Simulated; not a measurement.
# V_O-H (+1) in a 72-atom cell of SiO2 (P3_121), part 2 of 2

How does the lattice of SiO2 (P3_121) respond to V_O-H at charge +1, and which states lie at the filling edge? The model is a cell of 72 host atoms with 1 O taken out and 1 H put in.

Plane-wave PAW DFT, r2SCAN; relaxation and single points of a defect supercell at fixed charge in a uniform background.

So far. Step 2 (Relaxing the atoms, r2SCAN): Neighbours of the added atoms: H72: Si10 1.64, Si29 1.68, O15 2.50 Å.

## 3. Single point

Level of this step: plane-wave PAW DFT, r2SCAN; single point of a charged defect supercell on the structure relaxed with r2SCAN; PAW set soft_1.

The relaxed structure is kept and the sampling changed to a 2×2×2 shifted mesh. This run also reports how far each state near the gap is spread.

The sampling is now a 2×2×2 shifted mesh.

Input file qp1.point/input.yaml:

```yaml
crystal:
  checkpoint: "../qp1.relax.run"
  host: checkpoint
total_charge: 1
basis:
  ecutwfc: 500
  xc_grid: 2
hamiltonian:
  xc: r2scan
  pseudopotentials: { kind: paw, paw: { folder: soft_1 } }
kpoints:
  mp_grid: { grid: [2, 2, 2], shift: [0.5, 0.5, 0.5] }
scf:
  occupations: { method: fermi_dirac, width: 0.01 }
  max_iter: 60
output:
  forces: true
  eigenvalues: true
  charged_corrections:
    epsilon: [2.49, 2.49, 2.52]
    static_epsilon: [4.64, 4.64, 4.86]
    defect_position: [0.293394, 0.427913, 0.558959]
  eigenstates: { localisation: true }
  populations: true
  band_densities: [{ bands: [v1, v1] }, { bands: [c1, c1] }]
  write_density: true
  write_potential: true
  volumetric_format: npy
checkpoint:
  read: "../qp1.relax.run"
  write: "../qp1.point.run"
  compress: false
  write_wavefunctions: false
  write_every: 100000
```

Started as:

```console
dft run input.yaml --threads 8 --pin off --max-ram 15073MiB --backend cpu --events-out ev --progress --plain --runs-dir out
```

Numbers of over 12 decimals in the logs are rounded to 6 here.

The log of the run:

```text
[...]
crystal.checkpoint: the structure is that of <dir>, a `relax` run, at its step 8: its result, under r2scan at a charge of 1 e; 72 atoms read, 0 with a starting moment; crystal.structure_sha256 for this input is
[...]
Crystal: 72 atoms, lattice volume = 908.797 Å³
Basis set: ecut = 500 eV, 23025 PW (Γ), exchange–correlation on 144×144×160 points (8 copies of the dense FFT grid, shifted against one another)
Bands: 261, of which v1, the nominal top of the filled ones, is band 189 counted from 1 (188 counted from 0)
Symmetry: 1 space group operations
[...]
k-points: 4 of 8 (time reversal used)
[...]
SCF iter   4: F=-42171.691650 eV  HF=-42171.691650 eV  |F-HF|=9.18e-9  |Δ(HF+E_count)|=   2.55e-8  Δρ=1.83e-6  dr2=2.70e-8  dr2_τ=1.43e-9  ethr=2.65e-11  ⟨swp⟩=13.0  Hψ=8300  notcnv=0
SCF 1 converged in 4 iterations: F = -42171.691650 eV  dr2 = 2.70e-8
[...]
SCF converged after 4 iterations
Free energy (F): -42171.691650 eV
[...]
Internal energy: -42171.691650 eV  (E = F + TS)
E sigma→0 (E₀):  -42171.691650 eV
Fermi energy:    4.600529 eV
[...]
--- Forces (eV/Å), atoms counted from 1 ---
  atom   1  Si    -0.00132138    -0.00366867     0.00919484
  atom   2  Si    -0.00491641    -0.00541079    -0.00572465
  [... 1 atom left out ...]
  atom   4  O      0.00243659    -0.00363037     0.00534175
  [... 4 atoms left out ...]
  atom   9  O     -0.00344274     0.00216409     0.00547120
  atom  10  Si    -0.00469532     0.01046804     0.00737469
  [... 3 atoms left out ...]
  atom  14  O      0.00466199     0.00878045     0.00283634
  atom  15  O     -0.00749285     0.00016140    -0.00440076
  [... 9 atoms left out ...]
  atom  25  O      0.00487227    -0.00334259    -0.00201415
  [... 3 atoms left out ...]
  atom  29  Si     0.00467948    -0.00789789    -0.00102860
  [... 3 atoms left out ...]
  atom  33  O     -0.00151122     0.00068988    -0.00148968
  atom  34  O      0.00179948    -0.00049885    -0.00054638
  [... 37 atoms left out ...]
  atom  72  H      0.00324192    -0.00604783    -0.00150595
  max |Σ_I F_I| component: 8.15e-4 eV/Å
[...]
F Makov-Payne    = n/a  (the rows are of the electrons' constant alone; dft place-levels tells what screens the charge)
[...]
--- Band table (eV) ---
[...]
[... further k-points left out ...]
--- Löwdin populations: 72 sites ---
  site symbol       q [e]
     0     Si      2.1935
     1     Si      2.1858
  [... 1 atom left out ...]
     3      O      6.7678
  [... 4 atoms left out ...]
     8      O      6.7687
     9     Si      2.2660
  [... 3 atoms left out ...]
    13      O      6.7665
    14      O      6.7698
  [... 9 atoms left out ...]
    24      O      6.7928
  [... 3 atoms left out ...]
    28     Si      2.2499
  [... 3 atoms left out ...]
    32      O      6.7646
    33      O      6.7620
  [... 37 atoms left out ...]
    71      H      1.2033
  spilling = 0.013703 (of n_electrons = 378.000000)
--- Band densities, each state counted as filled ---
  window                                       electrons  max residual (eV)  cut levels
  bands: [v1, v1]                               2.000000             3.1e-9           0
  bands: [c1, c1]                               2.000000             1.6e-4           0
```

The job ended after 48 s (8 threads of Arm Neoverse V2, shared host; peak memory 5.5 GiB; 6.3 min of CPU time).

Reading the cycles: dr2 is the Hartree energy of the density residual (eV), the measure of convergence; HF is the Harris–Foulkes estimate of the energy, which meets the free energy F at convergence.

Under r2SCAN at a 2×2×2 shifted mesh the largest force component on this structure is 0.01 eV/Å.

From eigenstates.tsv, first k-point; energies on the run's zero. The participation number counts the atoms that a state is spread over, of 72; bands count from 0.

| spin | band | energy (eV) | occupation | participation | largest share on | share |
| --- | --- | --- | --- | --- | --- | --- |
| both | 183 | 1.801 | 2.00 | 27.2 | O71 | 0.09 |
| both | 184 | 1.870 | 2.00 | 32.8 | O5 | 0.06 |
| both | 185 | 1.882 | 2.00 | 30.6 | O58 | 0.07 |
| both | 186 | 1.925 | 2.00 | 33.0 | O24 | 0.07 |
| both | 187 | 1.948 | 2.00 | 31.7 | O17 | 0.06 |
| both | 188 | 1.970 | 2.00 | 25.7 | O40 | 0.08 |
| both | 189 | 7.232 | 0.00 | 6.2 | H72 | 0.28 |
| both | 190 | 9.366 | 0.00 | 58.3 | H72 | 0.05 |
| both | 191 | 9.782 | 0.00 | 19.7 | H72 | 0.18 |
| both | 192 | 9.900 | 0.00 | 24.4 | H72 | 0.14 |
| both | 193 | 10.164 | 0.00 | 44.6 | O9 | 0.04 |

Under r2SCAN at the first k-point of a 2×2×2 shifted mesh, the highest filled state is spread over 26 of 72 atoms, and the lowest empty one, 5.26 eV above it, is spread over 6 of 72 atoms.

Valence electrons by atom (Löwdin), nearest atoms first, with the excess over far atoms of the same element, which can also hold differences between inequivalent host sites (the log counts sites from 0):

| atom | distance from the centre (Å) | electrons | excess |
| --- | --- | --- | --- |
| H72 | 0.19 | 1.203 | - |
| Si29 | 1.67 | 2.250 | 0.057 |
| Si10 | 1.72 | 2.266 | 0.073 |
| O33 | 2.41 | 6.765 | -0.022 |
| O4 | 2.54 | 6.768 | -0.019 |
| O9 | 2.58 | 6.769 | -0.018 |
| O34 | 2.59 | 6.762 | -0.025 |
| O14 | 2.59 | 6.767 | -0.021 |

Smooth density of the highest filled band in the bc plane at fractional x = 0.293, through the centre, with atoms of Si and O and H within 0.45 Å of it.

Values in units of 1e-2 Å⁻³, 13 rows by 16 columns, each cell a mean:
```
0.0 0.0 0.0 0.0 0.0 0.0 0.1 0.1 0.0 0.0 0.0 0.0 0.0 0.0 0.1 0.1
0.1 0.1 0.0 0.0 0.0 0.0 0.0 0.0 0.0 0.0 0.0 0.0 0.0 0.0 0.0 0.0
0.5 0.5 0.1 0.0 0.0 0.0 0.0 0.0 0.0 0.0 0.0 0.0 0.0 0.0 0.0 0.1
0.1 0.2 0.0 0.0 0.0 0.0 0.0 0.0 0.0 0.0 0.0 0.0 0.0 0.0 0.0 0.0
0.0 0.0 0.0 0.0 0.0 0.0 0.0 0.0 0.0 0.0 0.0 0.0 0.0 0.0 0.0 0.0
0.0 0.0 0.0 0.0 0.0 0.0 0.0 0.0 0.0 0.0 0.0 0.0 0.0 0.0 0.7 0.4
0.0 0.0 0.0 0.0 0.0 0.0 0.0 0.0 0.0 0.0 0.0 0.0 0.0 0.0 0.0 0.1
0.0 0.0 0.0 0.0 0.0 0.0 0.0 0.0 0.0 0.0 0.0 0.0 0.0 0.0 0.0 0.0
0.2 0.2 0.0 0.0 0.0 0.0 0.0 0.0 0.3 0.4 0.1 0.0 0.0 0.0 0.0 0.1
0.3 0.6 0.1 0.0 0.0 0.0 0.0 0.0 0.4 0.7 0.1 0.0 0.0 0.0 0.0 0.1
0.0 0.1 0.1 0.2 0.0 0.0 0.0 0.0 0.0 0.0 0.1 0.2 0.1 0.0 0.0 0.0
0.0 0.1 0.5 0.6 0.1 0.1 1.3 0.6 0.0 0.0 0.3 0.5 0.1 0.1 1.4 0.5
0.2 0.0 0.1 0.1 0.0 0.1 1.1 1.6 0.1 0.0 0.0 0.0 0.0 0.1 1.0 2.2
```
Columns run along b (9.8 Å), rows up along c (10.8 Å). Atoms in or near the plane, at fractional coordinates: Si at (0.27, 0.00), O at (0.43, 0.06), Si at (0.25, 0.50), Si at (0.77, 0.00), O at (0.93, 0.06), Si at (0.76, 0.49), O at (0.92, 0.57), H at (0.41, 0.57).

Smooth density of the lowest empty band in the bc plane at fractional x = 0.293, through the centre, with atoms of Si and O and H within 0.45 Å of it.

Ten steps, logarithmic in the rise over the least value, from '0' (0.00 Å⁻³) to '9' (0.43 Å⁻³), each cell a mean:
```
0000000000000000000000000000
0000000000000000000000000000
0000000000000000000000000000
0000000000000000000000000000
0000000000000000000000000000
0000000000111023100000000000
0000000000245421000000000000
0000000000368875200000000000
0000110132268997511000000000
0000121567547997423101101210
0000002689863665212001101221
0000002589974122100000000000
0000001368864100000000000000
0000000135543100000000000000
0000000002221000000000000000
0000000000000000000000000000
0000000000000000000000000000
0000000000000000000000000000
0000000000000000000000000000
0000000000000000000000000000
0000000000000000000000000000
0000000000000000000000000000
0000000000000000000000000000
0000000000000000000000000000
```
Columns run along b (9.8 Å), rows up along c (10.8 Å). Atoms in or near the plane, at fractional coordinates: Si at (0.27, 0.00), O at (0.43, 0.06), Si at (0.25, 0.50), Si at (0.77, 0.00), O at (0.93, 0.06), Si at (0.76, 0.49), O at (0.92, 0.57), H at (0.41, 0.57).

Valence density in the bc plane at fractional x = 0.293, through the centre, with atoms of Si and O and H within 0.45 Å of it. It is the smooth field of the valence electrons, not physical close to the nuclei.

Ten steps, logarithmic in the rise over the least value, from '0' (0.0 e/Å³) to '9' (7.1 e/Å³), each cell a mean:
```
1000133323343310002333233433
0000123332111000001233321110
1110112221100000001222211000
3332111110001233211111100012
5653100000002355421000000024
6653100000012466531000000124
5543210000012455431000000124
3333332100112333333210001233
3334554211233333345431124565
4334555323455433456543247997
4223444334565322345543357997
3111233223433210123332246775
1001233332211000012333233332
0000123332100000001233322110
1111112221100011101122211000
3432111110001233321111110012
6653100000002356531000000024
6764200000002467642000000024
5653210000012355532100000123
3333332100122333333321001223
3334554212345543345542123455
5334554334688753345553346887
5322444335799853234443357998
4111233224678642112332246786
```
Columns run along b (9.8 Å), rows up along c (10.8 Å). Atoms in or near the plane, at fractional coordinates: Si at (0.27, 0.00), O at (0.43, 0.06), Si at (0.25, 0.50), Si at (0.77, 0.00), O at (0.93, 0.06), Si at (0.76, 0.49), O at (0.92, 0.57), H at (0.41, 0.57).

From the caveats of place-levels on the r2SCAN run of this state at a 2×2×2 shifted mesh, each cut to its opening words:

- charge +1: its displacements don't fall off away from the defect: farther atoms stand 0.029 Å off the host's places

## 4. Results

- charge: +1
- total moment: none, the run has no spin polarisation
- energy gained in the first finished relaxation of this state as set up: 3.54 eV, from the start as set up
- largest displacement from the places given at the start: 0.26 Å
- atoms nearest to the centre: H 0.19, Si 1.67, Si 1.72, O 2.41, O 2.54, O 2.58, O 2.59, O 2.59 Å
- correction by place-levels, image charge and alignment (r2SCAN): 0.34 eV
- highest filled state at the first k-point: spread over 26 of 72 atoms
- lowest empty state at the first k-point: 5.26 eV above it, spread over 6 of 72 atoms

What this shows: At charge +1 the cell relaxes by 3.54 eV from its start (a figure that depends in part on that start) in its first finished relaxation; after the last one (r2SCAN) atoms stand up to 0.26 Å from the places given at the start; at the first k-point the highest filled state is spread over 26 of 72 atoms and the lowest empty one lies 5.26 eV above it. place-levels (r2SCAN) holds charge +1 at 0 μB (lowest) and 2 μB (4.39 eV over the lowest), and puts (+2/+1) at 0.00 eV (with band filling) and (+1/0) at 4.11 eV above the valence top, with a gap of 6.60 eV. The energy fell by 3.535 eV from the randomly displaced start; against the sites as typed, O33 ends farthest off, by 0.26 Å, once the mean shift is taken out. Against a neutral run at the same places, place-levels reads the difference in charge as narrow (1.21 Å where it is widest against the cell, wide from 1.48 Å); the carrier so read can be that of either run. Keep in mind: r2SCAN makes the gap too small and tends to spread out bound carriers.

[Logs are printed without paths, hosts, clocks, repeated set-up lines and the standing remarks that a program may print on its own settings, such as how far it seeks lower states.]

[Hosts, paths, dates, database ids (printed as entryN), source tags and the programs' standing remarks are cut or masked in the printed files.]

[A defect's name tells the site on which it was built; relaxed atoms can leave that site.]

[For some hosts the program warned that the k-mesh of the response run may be too coarse for force constants and the static dielectric constant; such warnings are not shown here.]
